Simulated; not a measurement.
# ε∞ of SiC (F-43m): meshes, functionals and mistakes, part 2 of 2

What does it take to converge ε∞ of SiC (F-43m), and how much does the functional matter?

Linear response on several functionals, plane waves, PAW.

So far. Step 2 (Perturbation theory, PBE, 4×4×4): One over ε∞ averages 0.16, under the quarter of exact exchange in PBE0, which by this rule of thumb may open the gap too far. Step 8 (Sum over states, PBE, 6×6×6): The sum gives ε∞ = 7.20 without local fields.

In doubt: masses and optical values from hybrid runs of this build are listed as unsure (step 13), which bears on optical spectra.

**9. Sum over states, PBE, 10×10×10**

Level of this step: independent-particle optics on PBE, plane waves, PAW.

File input.yaml:

```yaml
crystal:
  lattice:
    - [0.0, 2.179, 2.179]
    - [2.179, 0.0, 2.179]
    - [2.179, 2.179, 0.0]
  atoms:
    - { symbol: Si, position: [0.0, 0.0, 0.0] }
    - { symbol: C, position: [0.25, 0.25, 0.25] }
kpoints:
  mp_grid: { grid: [10, 10, 10] }
hamiltonian:
  xc: pbe
scf:
  occupations: { method: fixed }
  n_extra_bands: 14
output:
  optics: { e_range: [0, 30], de: 0.1, sigma: 0.2 }
```

Launch:

```bash
$ dft run input.yaml --threads 3 --pin off --max-ram 92160MiB --backend cuda --events-out ev --progress --plain --runs-dir out --devices 1 --max-vram 13GiB  # rebuilt from the run's record
```

Numbers of over 12 decimals in the logs are rounded to 6 here.

Log:

```text
[...]
GPUs: using 1 of 1 available (devices: 1).
[...]
GPU FFT provider: cuFFT
GPU libraries: cuBLAS 13.8.2, cuFFT 12.4.0, cuSOLVER 12.3.4
Crystal: 2 atoms, lattice volume = 20.692 Å³
Basis set: ecut = 420 eV, 411 PW (Γ)
Bands: 18, of which v1, the nominal top of the filled ones, is band 4 counted from 1 (3 counted from 0)
Symmetry: 24 space group operations
[...]
Fermi energy:    9.479607 eV
[...]
--- Band table (eV; the first three rows and the last of 47) ---
  k-point 0: bands = [-5.9243, 9.4796, 9.4796, 9.4796, 15.6933, 16.7893, 16.7893, 16.7893, ... 10 higher]
  k-point 1: bands = [-5.7289, 8.4712, 9.3460, 9.3460, 15.9607, 17.0320, 17.0320, 17.0581, ... 10 higher]
  k-point 2: bands = [-5.1514, 6.3515, 9.0392, 9.0392, 15.6774, 17.3902, 17.3902, 18.2526, ... 10 higher]
  k-point 46: bands = [-0.6988, 2.3441, 4.6856, 4.9084, 14.1642, 17.5362, 19.5053, 20.6798, ... 10 higher]
[key lines of the parts left out:]
SCF converged after 7 iterations
Free energy (F): -887.156991 eV
```

It took 5.5 s on 1 × NVIDIA H100 80GB HBM3 (shared by 6 runs) with 3 threads of AMD EPYC 7R13 (Zen 3), shared host; peak memory 0.92 GiB.

Numbers from this step:

| Quantity | Value |
| --- | --- |
| ε∞ without local fields (xx, yy, zz) | 7.196, 7.196, 7.196 |
| electrons in the f-sum (xx, yy, zz) | 6.909, 6.909, 6.909 |
| bands in the explicit sum (the static value is completed to all bands) | 18 |

The sum gives ε∞ = 7.20 without local fields.

The ε₂, xx=yy=zz has structure finer than the step of the table below, so its rows give means over 1 eV, whole bins alone (the curve runs from 0 to 30 eV). Peaks (eV: height): 6.8: 26.0, 8.3: 15.8.

Independent particles, no local fields, Gaussian width 0.2 eV. ε₂, xx=yy=zz against photon energy; means over each step:

| photon energy (eV) | ε₂, xx=yy=zz |
| --- | --- |
| 3 | 0 |
| 4 | 0.0436 |
| 5 | 3.17 |
| 6 | 11.1 |
| 7 | 19.6 |
| 8 | 12.4 |
| 9 | 10.3 |
| 10 | 5.94 |
| 11 | 3.60 |
| 12 | 2.66 |
| 13 | 1.91 |
| 14 | 1.43 |
| 15 | 1.17 |
| 16 | 0.794 |
| 17 | 0.533 |
| 18 | 0.442 |
| 19 | 0.335 |
| 20 | 0.242 |
| 21 | 0.196 |
| 22 | 0.215 |
| 23 | 0.214 |
| 24 | 0.210 |
| 25 | 0.176 |
| 26 | 0.148 |
| 27 | 0.124 |
| 28 | 0.144 |
| 29 | 0.179 |

**10. Sum over states, PBE, 14×14×14**

Changes to input.yaml since step 9:

```diff
@@ -9,3 +9,3 @@
 kpoints:
-  mp_grid: { grid: [10, 10, 10] }
+  mp_grid: { grid: [14, 14, 14] }
 hamiltonian:
```

Log:

```text
[...]
GPUs: using 1 of 1 available (devices: 1).
[...]
GPU FFT provider: cuFFT
GPU libraries: cuBLAS 13.8.2, cuFFT 12.4.0, cuSOLVER 12.3.4
Crystal: 2 atoms, lattice volume = 20.692 Å³
Basis set: ecut = 420 eV, 411 PW (Γ)
Bands: 18, of which v1, the nominal top of the filled ones, is band 4 counted from 1 (3 counted from 0)
Symmetry: 24 space group operations
[...]
Fermi energy:    9.479412 eV
[...]
--- Band table (eV; the first three rows and the last of 104) ---
  k-point 0: bands = [-5.9244, 9.4794, 9.4794, 9.4794, 15.6931, 16.7892, 16.7892, 16.7892, ... 10 higher]
  k-point 1: bands = [-5.8245, 8.9325, 9.4088, 9.4088, 15.9025, 16.8793, 16.9212, 16.9212, ... 10 higher]
  k-point 2: bands = [-5.5270, 7.6270, 9.2256, 9.2256, 15.8972, 17.2161, 17.2161, 17.5192, ... 10 higher]
  k-point 103: bands = [-0.6875, 2.3961, 4.5945, 4.8533, 14.4027, 17.9664, 19.2353, 20.2353, ... 10 higher]
[key lines of the parts left out:]
SCF converged after 7 iterations
Free energy (F): -887.157120 eV
```

Elapsed: 7.6 s, on 1 × NVIDIA H100 80GB HBM3 (shared by 6 runs) with 3 threads; peak memory 0.97 GiB; 15 s of CPU time.

This step gave:

```yaml
eps_infinity_without_local_fields_xx_yy_zz: 7.196, 7.196, 7.196
electrons_in_the_f_sum_xx_yy_zz: 6.908, 6.908, 6.908
bands_in_the_explicit_sum_the_static_value_is_completed_to_all_bands: 18
```

The sum gives ε∞ = 7.20 without local fields.

**11. A faulty input**

Changes to input.yaml since step 10:

```diff
@@ -9,3 +9,3 @@
 kpoints:
-  mp_grid: { grid: [14, 14, 14] }
+  mp_grid: { grid: [2, 2, 2] }
 hamiltonian:
```

Log:

```text
[...]
GPUs: using 1 of 1 available (devices: 1).
[...]
GPU FFT provider: cuFFT
GPU libraries: cuBLAS 13.8.2, cuFFT 12.4.0, cuSOLVER 12.3.4
Crystal: 2 atoms, lattice volume = 20.692 Å³
Basis set: ecut = 420 eV, 411 PW (Γ)
Bands: 18, of which v1, the nominal top of the filled ones, is band 4 counted from 1 (3 counted from 0)
Symmetry: 24 space group operations
[...]
k-points: 3 of 8
[...]
GPU buffer pool allocated for 13824 grid points (all kernels)
[...]
SCF iter   1: F=—  HF=-884.749625 eV  |F-HF|=—  |Δ(HF+E_count)|=         —  Δρ=3.40e-2  dr2=2.93e-1  ethr=1.77e-3  ⟨swp⟩=4.3  Hψ=253  notcnv=0  defer=32
[...]
SCF iter   7: F=-884.660818 eV  HF=-884.660818 eV  |F-HF|=6.48e-12  |Δ(HF+E_count)|=   2.60e-9  Δρ=1.72e-7  dr2=4.30e-12  ethr=1.00e-12  ⟨swp⟩=7.3  Hψ=376  notcnv=0
SCF 1 converged in 7 iterations: F = -884.660818 eV  dr2 = 4.30e-12
[...]
Optics k sum: 0 of 3 k-points
Optics k sum: 1 of 3 k-points
[...]
Optics k sum: 3 of 3 k-points
[...]
SCF converged after 7 iterations
Free energy (F): -884.660818 eV
[...]
Internal energy: -884.660818 eV  (E = F + TS)
E sigma→0 (E₀):  -884.660818 eV
Fermi energy:    10.023419 eV
[...]
--- Band table (eV) ---
  k-point 0: bands = [-5.6254, 10.0234, 10.0234, 10.0234, 16.1657, 16.8665, 16.8665, 16.8665, ... 10 higher]
  k-point 1: bands = [-1.9510, 1.1734, 8.9094, 8.9094, 15.1769, 16.7860, 16.7860, 19.8821, ... 10 higher]
  k-point 2: bands = [-0.4299, 1.9272, 6.6662, 6.6662, 10.9639, 13.9388, 23.8389, 23.8389, ... 10 higher]
```

Run time: 4.2 s. Hardware: 1 × NVIDIA H100 80GB HBM3 (shared by 6 runs) with 3 threads; peak memory 0.89 GiB; 4.7 s of CPU time.

The run ended normally, though the input holds a fault or crude settings.

The fault: optics on a mesh far too coarse. So few points give a rough density and misweigh the transitions near the gap.

**12. A faulty input**

This step: dielectric response by perturbation theory, PBE, plane waves, PAW.

input.yaml, the sections that differ from step 11:

```yaml
kpoints:
  mp_grid: { grid: [1, 1, 1] }
scf:
  occupations: { method: fixed }
dielectric:
  field_mesh: kpoints
# crystal, hamiltonian: as in step 11
# output: removed
```

Log:

```text
GPUs: using 1 of 1 available (devices: 1).
Engine: dft, x86_64-unknown-linux-gnu
Pseudopotentials: kind: paw
Pseudopotential: Si, paw, valence charge 4, recommended cutoff 420 eV (normal), Si.paw
Pseudopotential: C, paw, valence charge 4, recommended cutoff 420 eV (normal), C.paw
Functional definition: PBE
  parameter kappa = 0.804
  parameter beta = 0.066725
  exchange = pbe_x(kappa = kappa, mu = beta*pi^2/3)
  correlation = pbe_c(beta = beta)
device memory: the entry about to start is reckoned to put 0.4 GiB on a device that reports 56.5 GiB free (of which the cap on the GPU budget leaves the run 13.0 GiB)
GPU FFT provider: cuFFT
GPU libraries: cuBLAS 13.8.2, cuFFT 12.4.0, cuSOLVER 12.3.4
Crystal: 2 atoms, lattice volume = 20.692 Å³
Basis set: ecut = 420 eV, 411 PW (Γ), exchange–correlation on 48×48×48 points (8 copies of the dense FFT grid, shifted against one another)
Bands: 8, of which v1, the nominal top of the filled ones, is band 4 counted from 1 (3 counted from 0)
Symmetry: 24 space group operations
[...]
Free energy (F): -868.963598 eV
Harris-Foulkes:  -868.963598 eV  (|F-HF|=1.02e-12)
Internal energy: -868.963598 eV  (E = F + TS)
E sigma→0 (E₀):  -868.963598 eV
Fermi energy:    11.592126 eV
--- Per-component energies (eV) ---
  E_band       = 59.946379
  E_kinetic    = 174.202293
  E_local      = -125.086302  (includes V_loc(G=0)·N_el)
  E_nonlocal   = 40.031777
  E_hartree    = 46.594200
  E_xc         = -106.549123
  E_vxc        = -110.808479  (∫ρ·V_xc dr)
  E_paw        = -613.372681  (= ΣΔE_a)
  E_vpaw       = -11.581327  (= ΣTr[D̂ρ^β])
  E_aug_tail   = 0.000018  (compensation charges beyond the density's cutoff)
  E_ewald      = -284.783780
  E_smearing   = -0.000000  (= −TS)
  E_closure    = 0.000000  (closes the sum)
  Σ components = -868.963598   (vs F -868.963598, Δ=0.00e0)
--- Band table (eV) ---
  k-point 0: bands = ["-4.8032", "11.5921", "11.5921", "11.5921", "17.1226", "17.1226", "17.1226", "17.5728"]
End of that report.
Error: ε∞ and Z* were refused: bands filled by count may cross between the k-points, where they have no such tensors (the overlap found is 0.392388 eV). If they only come close, use a denser `kpoints.mp_grid`
```

It took 4.3 s on 1 × NVIDIA H100 80GB HBM3 (shared by 6 runs) with 3 threads; peak memory 0.87 GiB.

The run ended with an error after its SCF cycle had converged; no result of it is taken.

The program's message: “Error: ε∞ and Z* were refused: bands filled by count may cross between the k-points, where they have no such tensors (the overlap found is 0.392388 eV). If they only come close, use a denser `kpoints. …”

The fault: perturbation theory at the zone centre alone. One point can't sample the zone of a small cell, so density and response are both far off.

**13. Sum over states, HSE06, 6×6×6**

The independent-particle spectrum shows where the oscillator strength lies, before excitons and local fields.

This step: independent-particle optics on HSE06, plane waves, PAW.

Changes to input.yaml since step 12:

```diff
@@ -9,8 +9,9 @@
 kpoints:
-  mp_grid: { grid: [1, 1, 1] }
+  mp_grid: { grid: [6, 6, 6] }
 hamiltonian:
-  xc: pbe
+  xc: hse06
 scf:
   occupations: { method: fixed }
-dielectric:
-  field_mesh: kpoints
+  n_extra_bands: 12
+output:
+  optics: { e_range: [0, 30], de: 0.1, sigma: 0.2 }
```

Log:

```text
[...]
GPUs: using 1 of 1 available (devices: 1).
[...]
davidson cushion auto → on  (no smearing: the cushion is to keep the highest requested band from converging to the state above it; pin scf.eigensolver.cushion to override)
[...]
GPU FFT provider: cuFFT
GPU libraries: cuBLAS 13.8.2, cuFFT 12.4.0, cuSOLVER 12.3.4
Crystal: 2 atoms, lattice volume = 20.692 Å³
Basis set: ecut = 420 eV, 411 PW (Γ)
[...]
E sigma→0 (E₀):  -887.782855 eV
Fermi energy:    8.875577 eV
[...]
--- Band table (eV; the first three rows and the last of 16) ---
  k-point 0: bands = [-8.0985, 8.8756, 8.8756, 8.8756, 16.3923, 17.4725, 17.4725, 17.4725, ... 8 higher]
  k-point 1: bands = [-7.5128, 6.2972, 8.5185, 8.5185, 16.4668, 18.0370, 18.0370, 18.6508, ... 8 higher]
  k-point 2: bands = [-5.8576, 2.1045, 7.9531, 7.9531, 15.7685, 17.8106, 17.8106, 20.3215, ... 8 higher]
  k-point 15: bands = [-2.5145, 0.9101, 3.9632, 4.1522, 13.8929, 17.1988, 21.2779, 22.7231, ... 8 higher]
[key lines of the parts left out:]
Free energy (F): -887.782855 eV
```

Elapsed: 11 s, on 1 × NVIDIA H100 80GB HBM3 (shared by 6 runs) with 3 threads; peak memory 1 GiB.

Numbers from this step:

```yaml
eps_infinity_without_local_fields_xx_yy_zz: 6.295, 6.295, 6.295
electrons_in_the_f_sum_xx_yy_zz: 7.819, 7.819, 7.819
bands_in_the_explicit_sum_the_static_value_is_completed_to_all_bands: 16
```

The sum gives ε∞ = 6.29 without local fields.

**14. The values together**

Times are wall times on 1 × NVIDIA H100 80GB HBM3 (shared by 6 runs) with 3 threads of AMD EPYC 7R13 (Zen 3), shared host, good to a factor of about two.

| run | ε∞, low | middle | high | mean | time |
| --- | --- | --- | --- | --- | --- |
| perturbation theory, PBE, 4×4×4 | 6.18 | 6.18 | 6.18 | 6.18 | 2.4 s |
| perturbation theory, PBE, 6×6×6 | 6.73 | 6.73 | 6.73 | 6.73 | 6.5 s |
| perturbation theory, PBE, 10×10×10 | 6.94 | 6.94 | 6.94 | 6.94 | 8.3 s |
| perturbation theory, PBE, 14×14×14 | 6.96 | 6.96 | 6.96 | 6.96 | 12 s |
| perturbation theory, LDA, 8×8×8 (response on 512 points) | 6.97 | 6.97 | 6.97 | 6.97 | 8.2 s |
| perturbation theory, PBE, 8×8×8 (response on 512 points) | 6.96 | 6.96 | 6.96 | 6.96 | 14 s |
| sum over states, PBE, 6×6×6 | 7.20 | 7.20 | 7.20 | 7.20 | 6.4 s |
| sum over states, PBE, 10×10×10 | 7.20 | 7.20 | 7.20 | 7.20 | 5.5 s |
| sum over states, PBE, 14×14×14 | 7.20 | 7.20 | 7.20 | 7.20 | 7.6 s |
| sum over states, PBE, 2×2×2 (optics on a mesh far too coarse) | 7.82 | 7.82 | 7.82 | 7.82 | 4.2 s |
| sum over states, HSE06, 6×6×6 | 6.29 | 6.29 | 6.29 | 6.29 | 11 s |

**15. Results**

* perturbation theory, PBE, 14×14×14: 6.96, 6.96, 6.96
* sum over states, PBE, 14×14×14: 7.20, 7.20, 7.20
* perturbation theory, LDA, 8×8×8 (response on 512 points): 6.97, 6.97, 6.97
* perturbation theory, PBE, 8×8×8 (response on 512 points): 6.96, 6.96, 6.96
* sum over states, HSE06, 6×6×6: 6.29, 6.29, 6.29

In words: By perturbation theory the mean goes from 6.18 on 4×4×4 to 6.96 on 14×14×14; the last step moves it by 0.2 %. By sum over states the mean goes from 7.20 on 6×6×6 to 7.20 on 14×14×14; the last step moves it by 0.0 %. The program integrates within each cell of the mesh, so this is no plain sum over the typed points. On 8×8×8 the functionals give 6.97 (LDA) and 6.96 (PBE). The sum over HSE06 states gives 6.29; its wider gap lowers the response. Measured: 6.49 (high-frequency dielectric constant, quoted 1999). Faulty inputs that left ε∞ within 3 % of the sound run are not shown: four empty bands in the optics and cutoff far too low. Perturbation theory holds local fields and the xc kernel, the sum over states neither; ions are clamped in both.

[Paths, hosts, dates, memory and timing lines, banners, echoed tables and standing remarks are left out of the program output.]

[Logs are printed without paths, hosts, clocks, repeated set-up lines and the standing remarks that a program may print on its own settings, such as how far it seeks lower states.]

[Runs of the session that timed out or met a known fault of the program may be left out.]

[Cells called generated may have been cut or substituted from an entry of the Crystallography Open Database or the Materials Project.]

[Hosts, paths, dates, database ids (printed as entryN), source tags and the programs' standing remarks are cut or masked in the printed files.]
